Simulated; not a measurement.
# Pnnm (COD entry) AlH3, size series (432 atoms): geometry optimisation

How does Pnnm (COD entry) AlH3, size series (432 atoms) relax, and what do bonds, charges and levels look like afterwards?

Method: Kohn-Sham DFT, PBE, PAW (set soft_2), plane waves.

## (1) Set-up

The cell holds 432 atoms: 108 Al and 324 H. Cell: a = 16.142 Å, b = 14.711 Å, c = 17.325 Å, α = 90.0°, β = 90.0°, γ = 90.0°. It derives from AlH3 (Pnnm, COD entry), repeated 3×2×3. Pnnm (COD entry) AlH3 (cell 5.381, 7.356, 5.775, 90, 90, 90), 3 x 2 x 3 conventional cells; ideal positions.

Before any run, some limits are plain. The Brillouin zone is sampled at Γ only, in a cell whose shortest periodic width is 15 Å.

## (2) Single point at the start

The forces at the start show how far the geometry lies from a minimum of this functional.

The input, input.yaml:

```yaml
crystal:
  lattice:
    - [16.1418, 0.0, 0.0]
    - [0.0, 14.711, 0.0]
    - [0.0, 0.0, 17.3253]
  atoms:
    - { symbol: Al, position: [0.0, 0.0, 0.16667] }
    - { symbol: Al, position: [0.16667, 0.25, 0.0] }
    - { symbol: Al, position: [0.26247, 0.04243, 0.0] }
    - { symbol: Al, position: [0.07086, 0.45757, 0.0] }
    - { symbol: Al, position: [0.23753, 0.29243, 0.16667] }
    - { symbol: Al, position: [0.09581, 0.20757, 0.16667] }
    - { symbol: H, position: [0.0, 0.25, 0.16667] }
    - { symbol: H, position: [0.16667, 0.0, 0.0] }
    - { symbol: H, position: [0.25407, 0.03885, 0.10293] }
    - { symbol: H, position: [0.07927, 0.46115, 0.10293] }
    - { symbol: H, position: [0.24593, 0.28885, 0.06373] }
    - { symbol: H, position: [0.0874, 0.21115, 0.06373] }
    - { symbol: H, position: [0.07927, 0.46115, 0.2304] }
    - { symbol: H, position: [0.25407, 0.03885, 0.2304] }
    - { symbol: H, position: [0.0874, 0.21115, 0.2696] }
    - { symbol: H, position: [0.24593, 0.28885, 0.2696] }
    - { symbol: H, position: [0.0312, 0.0651, 0.0] }
    - { symbol: H, position: [0.30213, 0.4349, 0.0] }
    - { symbol: H, position: [0.13547, 0.3151, 0.16667] }
    - { symbol: H, position: [0.19787, 0.1849, 0.16667] }
    - { symbol: H, position: [0.20833, 0.13875, 0.0] }
    - { symbol: H, position: [0.125, 0.36125, 0.0] }
    - { symbol: H, position: [0.29167, 0.38875, 0.16667] }
    - { symbol: H, position: [0.04167, 0.11125, 0.16667] }
    - { symbol: Al, position: [0.0, 0.0, 0.5] }
    - { symbol: Al, position: [0.16667, 0.25, 0.33333] }
    - { symbol: Al, position: [0.26247, 0.04243, 0.33333] }
    - { symbol: Al, position: [0.07086, 0.45757, 0.33333] }
    - { symbol: Al, position: [0.23753, 0.29243, 0.5] }
    - { symbol: Al, position: [0.09581, 0.20757, 0.5] }
    - { symbol: H, position: [0.0, 0.25, 0.5] }
    - { symbol: H, position: [0.16667, 0.0, 0.33333] }
    [... 394 atom lines left out ...]
    - { symbol: H, position: [0.80213, 0.8151, 0.83333] }
    - { symbol: H, position: [0.86453, 0.6849, 0.83333] }
    - { symbol: H, position: [0.875, 0.63875, 0.66667] }
    - { symbol: H, position: [0.79167, 0.86125, 0.66667] }
    - { symbol: H, position: [0.95833, 0.88875, 0.83333] }
    - { symbol: H, position: [0.70833, 0.61125, 0.83333] }
kpoints:
  mp_grid: { grid: [1, 1, 1] }
hamiltonian:
  xc: pbe
scf:
  occupations: { method: fixed }
output:
  forces: true
  stress: true
  populations: true
  dos:
    method: { smearing: { sigma: 0.08 } }
    de: 0.1
    projected: { site_lists: { Al: [Al], H: [H] } }
  eigenvalues: true
```

Launch:

```sh
$ dft run input.yaml --threads 4 --pin off --max-ram 8192MiB --backend cpu --events-out ev --progress --plain --runs-dir out
```

Numbers of over 12 decimals in the logs are rounded to 6 here.

The log of the run:

```text
Warning: the atoms were moved onto the symmetric positions of the space group found under crystal.symmetry.tolerance 1.0e-5 (fractional; no operation is sought that the atoms, as they stand in a round, miss by more than twice it, and no atom is moved by as much as it), and the run uses the moved positions. [...]
Engine: dft, aarch64-unknown-linux-gnu
Pseudopotentials: kind: paw
Pseudopotential: Al, paw, valence charge 3, recommended cutoff 420 eV (normal), Al.paw
Pseudopotential: H, paw, valence charge 1, recommended cutoff 420 eV (normal), H.paw
[... 5 lines on functional and potentials left out ...]
Crystal: 432 atoms, lattice volume = 4114.101 Å³
Basis set: ecut = 420 eV, 80369 PW (Γ), exchange–correlation on 216×200×240 points (8 copies of the dense FFT grid, shifted against one another)
Bands: 756, of which v1, the nominal top of the filled ones, is band 324 counted from 1 (323 counted from 0)
Symmetry: 144 space group operations
Space group: Pnnm (ITA 58), of the structure as read, at distance tolerance 1.6e-4 Å
k-points: 1
[... 5 lines on functional and potentials left out ...]
Initial density: superposition of atomic densities (neutral atoms: chi_scale 0, normalization atom), corrected by the library's trained network
Initial wavefunctions: pseudopotential atomic-orbital guess
Functional: x = pbe(κ = 0.804, μ = 0.219515), c = pbe(β = 0.066725)
SCF iter   1: F=—  HF=-63176.878504 eV  |F-HF|=—  |Δ(HF+E_count)|=         —  Δρ=3.97e-3  dr2=1.10e0  ethr=1.77e-3  ⟨swp⟩=4.0  Hψ=2705  notcnv=0  defer=428
preconditioner: auto → Resta (q_TF=auto, 2.005 Å⁻¹)  ε∞=2.8  [insulator: Δε(μ)=3.386 eV  Ē_g=11.086 eV  n_scr=548 (ndim 8)  ℏωp=14.7 eV  f_vac=0.000  ε∞_Penn≈2.8]
SCF iter   2: F=—  HF=-63176.571926 eV  |F-HF|=—  |Δ(HF+E_count)|=   3.07e-1  Δρ=1.62e-3  dr2=1.87e-1  ethr=1.69e-4  ⟨swp⟩=2.0  Hψ=872  notcnv=0  defer=430
SCF iter   3: F=—  HF=-63176.534774 eV  |F-HF|=—  |Δ(HF+E_count)|=   3.72e-2  Δρ=4.31e-4  dr2=6.60e-3  ethr=2.89e-5  ⟨swp⟩=2.0  Hψ=578  notcnv=0  defer=430
SCF iter   4: F=—  HF=-63176.538447 eV  |F-HF|=—  |Δ(HF+E_count)|=   3.67e-3  Δρ=6.27e-5  dr2=2.12e-4  ethr=1.02e-6  ⟨swp⟩=2.0  Hψ=605  notcnv=0  defer=429
SCF iter   5: F=—  HF=-63176.538697 eV  |F-HF|=—  |Δ(HF+E_count)|=   2.50e-4  Δρ=1.37e-5  dr2=1.22e-5  ethr=3.28e-8  ⟨swp⟩=2.0  Hψ=656  notcnv=0  defer=424
SCF iter   6: F=—  HF=-63176.540680 eV  |F-HF|=—  |Δ(HF+E_count)|=   1.98e-3  Δρ=8.55e-6  dr2=2.78e-6  ethr=1.89e-9  ⟨swp⟩=2.0  Hψ=656  notcnv=0  defer=424
SCF iter   7: F=-63176.540681 eV  HF=-63176.540681 eV  |F-HF|=1.13e-7  |Δ(HF+E_count)|=   7.39e-7  Δρ=1.40e-6  dr2=9.55e-8  ethr=1.54e-11  ⟨swp⟩=21.0  Hψ=8449  notcnv=0
SCF 1 converged in 7 iterations: F = -63176.540681 eV  dr2 = 9.55e-8
  greatest PAW one-centre occupation: 0.391 electrons in one spin orbital (limit 2), on the Al atom at site 413 (counted from 0), in its partial waves of l = 0
SCF converged after 7 iterations
Free energy (F): -63176.540681 eV
Harris-Foulkes:  -63176.540681 eV  (|F-HF|=1.13e-7)
Internal energy: -63176.540681 eV  (E = F + TS)
E sigma→0 (E₀):  -63176.540681 eV
Fermi energy:    0.530339 eV
--- Per-component energies (eV) ---
  E_band       = -1821.344738
  E_kinetic    = 7123.626041
  E_local      = -6702.726927  (includes V_loc(G=0)·N_el)
  E_nonlocal   = 1524.422071
  E_hartree    = 1892.963021
  E_xc         = -7250.015293
  E_vxc        = -6946.914482  (∫ρ·V_xc dr)
  E_paw        = -50641.775995  (= ΣΔE_a)
  E_vpaw       = -605.261690  (= ΣTr[D̂ρ^β])
  E_aug_tail   = -0.414268  (compensation charges beyond the density's cutoff)
  E_ewald      = -9122.619333
  E_smearing   = -0.000000  (= −TS)
  E_closure    = 0.000000  (closes the sum)
  Σ components = -63176.540681   (vs F -63176.540681, Δ=0.00e0)
--- Forces (eV/Å), atoms counted from 1 ---
  atom   1  Al     0.00000000    -0.00000000    -0.00000000
  atom   2  Al     0.00000000     0.00000000    -0.00000000
  atom   3  Al    -0.59152784    -0.06218937    -0.00000000
  atom   4  Al     0.59152784     0.06218937    -0.00000000
  atom   5  Al     0.59152784    -0.06218937     0.00000000
  atom   6  Al    -0.59152784     0.06218937    -0.00000000
  atom   7  H     -0.00000000     0.00000000     0.00000000
  atom   8  H     -0.00000000    -0.00000000     0.00000000
  atom   9  H      0.58633960    -0.17102627    -0.24737770
  atom  10  H     -0.58633960     0.17102627    -0.24737770
  atom  11  H     -0.58633960    -0.17102627     0.24737770
  atom  12  H      0.58633960     0.17102627     0.24737770
  atom  13  H     -0.58633960     0.17102627     0.24737770
  atom  14  H      0.58633960    -0.17102627     0.24737770
[...]
atom 431  H     -0.10144955     0.74217687     0.00000000
  atom 432  H      0.10144955    -0.74217687     0.00000000
  max |Σ_I F_I| component: 1.18e-14 eV/Å
--- Stress (GPa, compression-positive) ---
       -1.079295       0.000000      -0.000000
       -0.000000       4.162502       0.000000
        0.000000      -0.000000      -2.523547
  P = ⅓ Tr σ = 0.1866 GPa (1.866 kbar)
--- Band table (eV) ---
  k-point 0: bands = ["-8.1212", "-7.7275", "-7.7275", "-7.6923", [... 740 levels ...], "11.6324", "11.6324", "11.6324", "11.6564", "11.6564", "11.6886", "11.6886", "11.7586", "11.7586", "11.9307", "11.9307", "11.9728"]
--- Löwdin populations: 432 sites ---
  site symbol       q [e]
     0     Al      2.3018
     1     Al      2.3018
     2     Al      2.2983
[...]
431      H      1.2475
  spilling = 0.012080 (of n_electrons = 648.000000)
```

The job ended after 3.5 min (4 threads of Arm Neoverse V1, shared host; peak memory 6 GiB).

In the SCF lines HF is the Harris–Foulkes energy and dr2 the Hartree energy of the density residual, in eV; the loop may stop once dr2 is under the threshold and the program's other checks hold. Hψ counts applications of the Hamiltonian.

The program notes that it cut back its work space to fit the memory limit and positions were snapped to a detected symmetry.

Numbers from this run:

| Property | Result |
| --- | --- |
| free energy | -63176.5407 eV |
| free energy per atom | -146.2420 eV/atom |
| SCF cycles | 7 |
| pressure | 0.1866 GPa |
| r.m.s. force component | 0.3613 eV/Å |
| longest force | 0.7527 eV/Å |
| Fermi energy | 0.5303 eV |
| gap (highest filled to lowest empty level) | 3.327 eV |
| spilling of the projection | 0.01208 |

The r.m.s. force component of 0.36 eV/Å and the pressure of 0.19 GPa set the starting point.

Length of the force by element:

| element | coordination | atoms | mean length of the force (eV/Å) | spread | least | most |
| --- | --- | --- | --- | --- | --- | --- |
| Al | all | 108 | 0.397 | 0.280 | 0 | 0.595 |
| H | all | 324 | 0.627 | 0.226 | 0 | 0.753 |

## (3) Relaxation

The atoms are relaxed in the fixed cell, aiming at the force tolerance of the input.

input.yaml, the sections that differ from step 2:

```yaml
output:
  forces: true
relax:
  f_tol: 0.03
  max_steps: 170
# crystal, kpoints, hamiltonian, scf: as in step 2
```

The log of the run:

```text
[...]
Crystal: 432 atoms, lattice volume = 4114.101 Å³
Basis set: ecut = 420 eV, 80369 PW (Γ), exchange–correlation on 216×200×240 points (8 copies of the dense FFT grid, shifted against one another)
Bands: 756, of which v1, the nominal top of the filled ones, is band 324 counted from 1 (323 counted from 0)
Symmetry: 144 space group operations
[...]
k-points: 1
[...]
SCF iter   1: F=—  HF=-63176.891602 eV  |F-HF|=—  |Δ(HF+E_count)|=         —  Δρ=3.99e-3  dr2=1.11e0  ethr=1.77e-3  ⟨swp⟩=6.0  Hψ=2716  notcnv=0  defer=425
[...]
SCF iter   3: F=—  HF=-63176.535089 eV  |F-HF|=—  |Δ(HF+E_count)|=   3.73e-2  Δρ=4.16e-4  dr2=7.26e-3  ethr=2.71e-5  ⟨swp⟩=2.0  Hψ=578  notcnv=0  defer=98
automatic band count: iteration 3 solves 424 bands in place of 756: the levels show a gap, and the empty bands left out lie too high to hold charge; the band table lists the bands solved (type scf.n_extra_bands for more)
SCF iter   4: F=—  HF=-63176.540485 eV  |F-HF|=—  |Δ(HF+E_count)|=   5.40e-3  Δρ=7.96e-5  dr2=2.78e-4  ethr=1.12e-6  ⟨swp⟩=2.0  Hψ=656  notcnv=0  defer=98
[...]
SCF iter   6: F=-63176.540681 eV  HF=-63176.540681 eV  |F-HF|=1.38e-7  |Δ(HF+E_count)|=   1.14e-5  Δρ=3.04e-6  dr2=5.20e-7  ethr=1.21e-9  ⟨swp⟩=3.0  Hψ=1065  notcnv=0
SCF 1 converged in 6 iterations: F = -63176.540681 eV  dr2 = 5.20e-7
[...]
relax step   1: F+E_penalty+E_count = -63176.54068103 eV  Δ(F+E_penalty+E_count) = +0.000e0 eV  max|allowed force component| = 7.502e-1 eV/Å  Δτ_max = 0.0000 Å  (6 SCF iters, dr2 threshold 2.25e-5 eV, accepted)
[...]
relax step   2: F+E_penalty+E_count = -63190.76629268 eV  Δ(F+E_penalty+E_count) = -1.423e1 eV  max|allowed force component| = 2.962e-1 eV/Å  Δτ_max = 0.1949 Å  (7 SCF iters, dr2 threshold 3.52e-5 eV, accepted)
[...]
relax step   3: F+E_penalty+E_count = -63191.71944424 eV  Δ(F+E_penalty+E_count) = -9.532e-1 eV  max|allowed force component| = 8.092e-2 eV/Å  Δτ_max = 0.0860 Å  (6 SCF iters, dr2 threshold 5.48e-6 eV, accepted)
[...]
relax step   4: F+E_penalty+E_count = -63191.93288108 eV  Δ(F+E_penalty+E_count) = -2.134e-1 eV  max|allowed force component| = 1.797e-2 eV/Å  Δτ_max = 0.0507 Å  (7 SCF iters, accepted)
SCF converged after 7 iterations
Free energy (F): -63191.932881 eV
[...]
Internal energy: -63191.932881 eV  (E = F + TS)
E sigma→0 (E₀):  -63191.932881 eV
Fermi energy:    0.505135 eV
[...]
--- Forces (eV/Å), atoms counted from 1 ---
  atom   1  Al    -0.00000000     0.00000000     0.00000000
  atom   2  Al     0.00000000    -0.00000000     0.00000000
  atom   3  Al    -0.01066396    -0.00896993     0.00000000
  atom   4  Al     0.01066396     0.00896993     0.00000000
  atom   5  Al     0.01066396    -0.00896993     0.00000000
  atom   6  Al    -0.01066396     0.00896993     0.00000000
  atom   7  H     -0.00000000     0.00000000     0.00000000
  atom   8  H      0.00000000    -0.00000000     0.00000000
  atom   9  H      0.00153312     0.00554006     0.00607104
  atom  10  H     -0.00153312    -0.00554006     0.00607104
  atom  11  H     -0.00153312     0.00554006    -0.00607104
  atom  12  H      0.00153312    -0.00554006    -0.00607104
  atom  13  H     -0.00153312    -0.00554006    -0.00607104
  atom  14  H      0.00153312     0.00554006    -0.00607104
[...]
atom 431  H     -0.01796953    -0.01397294     0.00000000
  atom 432  H      0.01796953     0.01397294    -0.00000000
  max |Σ_I F_I| component: 7.36e-16 eV/Å
--- Relaxed structure (4 steps of the walk, 4 accepted, 0 SCFs on fresh bases) ---
  F+E_penalty+E_count = -63191.93288108 eV   max|allowed force component| = 1.797e-2 eV/Å
  atoms:
    - { symbol: Al, position: [0, 0, 0.166667] }
    - { symbol: Al, position: [0.166667, 0.25, 0] }
    - { symbol: Al, position: [0.262946, 0.043256, 0] }
    - { symbol: Al, position: [0.070387, 0.456744, 0] }
[...]
- { symbol: H, position: [0.725475, 0.598911, 0.833333] }
```

Wall time 3.7 min (4 threads); peak memory 5.5 GiB; 13 min of CPU time.

The steps of the relaxation:

| step | energy less that of the first step (eV) | largest force component (eV/Å) |
| --- | --- | --- |
| 1 | 0.0000 | 0.7502 |
| 2 | -14.2256 | 0.2962 |
| 3 | -15.1788 | 0.0809 |
| 4 | -15.3922 | 0.0180 |

Forces are held to the 144 operations that the run works with; a distortion that breaks them can't arise in this run.

The atoms that moved most (Å):

| atom | dx | dy | dz | length |
| --- | --- | --- | --- | --- |
| H69 | 0.277 | 0.182 | 0.000 | 0.331 |
| H21 | 0.277 | 0.182 | 0.000 | 0.331 |
| H45 | 0.277 | 0.182 | 0.000 | 0.331 |
| H358 | -0.277 | -0.182 | 0.000 | 0.331 |
| H23 | -0.277 | 0.182 | 0.000 | 0.331 |
| H310 | -0.277 | -0.182 | 0.000 | 0.331 |
| H47 | -0.277 | 0.182 | 0.000 | 0.331 |
| H71 | -0.277 | 0.182 | 0.000 | 0.331 |

The relaxation changed the energy by -35.6 meV/atom, and atoms moved by 0.18 Å r.m.s., 0.33 Å at most.

## (4) Local order after relaxation

Bonds before and after, by the cutoffs listed below:

| pair | bonds before | bonds after | mean before (Å) | mean after (Å) | spread before (Å) | spread after (Å) |
| --- | --- | --- | --- | --- | --- | --- |
| H-Al | 648 | 648 | 1.737 | 1.721 | 0.053 | 0.022 |

Density 1.31 g/cm³, 9.523 Å³ an atom.

Pair distribution functions g(r), in bins of 0.1 Å:

| r (Å) | total | H-H | H-Al | Al-Al |
| --- | --- | --- | --- | --- |
| 1.55 | 0.00 | 0.00 | 0.00 | 0.00 |
| 1.65 | 1.80 | 0.00 | 4.80 | 0.00 |
| 1.75 | 5.90 | 0.00 | 15.70 | 0.00 |
| 1.85 | 0.00 | 0.00 | 0.00 | 0.00 |
| 1.95 | 0.00 | 0.00 | 0.00 | 0.00 |
| 2.05 | 0.00 | 0.00 | 0.00 | 0.00 |
| 2.15 | 0.00 | 0.00 | 0.00 | 0.00 |
| 2.25 | 0.00 | 0.00 | 0.00 | 0.00 |
| 2.35 | 2.04 | 3.63 | 0.00 | 0.00 |
| 2.45 | 4.66 | 8.28 | 0.00 | 0.00 |
| 2.55 | 1.54 | 2.74 | 0.00 | 0.00 |
| 2.65 | 0.18 | 0.00 | 0.00 | 2.93 |
| 2.75 | 0.00 | 0.00 | 0.00 | 0.00 |
| 2.85 | 0.00 | 0.00 | 0.00 | 0.00 |
| 2.95 | 0.59 | 1.05 | 0.00 | 0.00 |
| 3.05 | 0.53 | 0.00 | 1.42 | 0.00 |
| 3.15 | 1.02 | 0.00 | 1.38 | 8.02 |
| 3.25 | 0.00 | 0.00 | 0.00 | 0.00 |
| 3.35 | 0.56 | 0.80 | 0.00 | 1.77 |
| 3.45 | 1.82 | 2.47 | 0.57 | 3.45 |
| 3.55 | 0.40 | 0.00 | 1.05 | 0.00 |
| 3.65 | 2.07 | 2.01 | 2.49 | 0.00 |
| 3.75 | 0.89 | 0.63 | 1.43 | 0.00 |
| 3.85 | 2.04 | 0.00 | 5.44 | 0.00 |
| 3.95 | 0.65 | 0.57 | 0.88 | 0.00 |
| 4.05 | 1.69 | 1.64 | 2.05 | 0.00 |
| 4.15 | 0.88 | 1.31 | 0.39 | 0.00 |
| 4.25 | 0.84 | 1.49 | 0.00 | 0.00 |
| 4.35 | 1.06 | 1.41 | 0.72 | 0.00 |
| 4.45 | 1.02 | 0.92 | 1.35 | 0.00 |
| 4.55 | 0.42 | 0.54 | 0.00 | 1.93 |
| 4.65 | 1.06 | 0.84 | 0.31 | 7.48 |
| 4.75 | 1.63 | 2.10 | 1.18 | 0.00 |
| 4.85 | 0.69 | 0.66 | 0.57 | 1.70 |
| 4.95 | 0.73 | 0.92 | 0.56 | 0.00 |
| 5.05 | 0.39 | 0.35 | 0.53 | 0.00 |
| 5.15 | 1.14 | 0.68 | 1.51 | 3.02 |
| 5.25 | 0.55 | 0.65 | 0.48 | 0.00 |
| 5.35 | 1.85 | 1.95 | 1.19 | 4.90 |
| 5.45 | 0.90 | 0.99 | 0.91 | 0.00 |
| 5.55 | 0.98 | 1.74 | 0.00 | 0.00 |
| 5.65 | 0.84 | 0.64 | 1.27 | 0.00 |
| 5.75 | 1.75 | 1.69 | 1.64 | 3.03 |
| 5.85 | 0.74 | 0.65 | 0.99 | 0.00 |

Bonds by pair of elements; cutoffs follow the first minimum of g(r), held within bounds set by covalent radii, and pairs that aren't listed don't count as bonded:

| pair A-B | cutoff (Å) | bonds | mean length (Å) | spread (Å) | shortest (Å) | B about A | A about B |
| --- | --- | --- | --- | --- | --- | --- | --- |
| H-Al | 2.17 | 648 | 1.72 | 0.022 | 1.68 | 2 | 6 |

How many atoms have how many bonded neighbours:

| element | mean | 2 | 6 |
| --- | --- | --- | --- |
| Al | 6 | 0 | 108 |
| H | 2 | 324 | 0 |

Bond angles, per cent of each kind in bins of 5°:

| angle (°) | H-Al-H | Al-H-Al |
| --- | --- | --- |
| 80–85 | 4.4 | 0.0 |
| 85–90 | 35.6 | 0.0 |
| 90–95 | 35.6 | 0.0 |
| 95–100 | 4.4 | 22.2 |
| 100–105 | 0.0 | 0.0 |
| 105–110 | 0.0 | 0.0 |
| 110–115 | 0.0 | 0.0 |
| 115–120 | 0.0 | 0.0 |
| 120–125 | 0.0 | 0.0 |
| 125–130 | 0.0 | 0.0 |
| 130–135 | 0.0 | 44.4 |
| 135–140 | 0.0 | 0.0 |
| 140–145 | 0.0 | 0.0 |
| 145–150 | 0.0 | 0.0 |
| 150–155 | 0.0 | 0.0 |
| 155–160 | 0.0 | 0.0 |
| 160–165 | 0.0 | 0.0 |
| 165–170 | 0.0 | 22.2 |
| 170–175 | 4.4 | 0.0 |
| 175–180 | 15.6 | 11.1 |

Bond angles (no mean is given where the spread exceeds 20°):

| angle | count | mean (°) | spread (°) |
| --- | --- | --- | --- |
| H-Al-H | 1620 | - | - |
| Al-H-Al | 324 | - | - |

For some of the pairs, g(r) has its first main peak near 2.44 Å (H-H) and 1.72 Å (H-Al). With the cutoffs above, all Al atoms have 6 and all H atoms have 2 bonded neighbours.

(Continued in part 2 of 2.)

[Logs are printed without paths, hosts, clocks, repeated set-up lines and the standing remarks that a program may print on its own settings, such as how far it seeks lower states.]

[Hosts, paths, dates, database ids (printed as entryN), source tags and the programs' standing remarks are cut or masked in the printed files.]
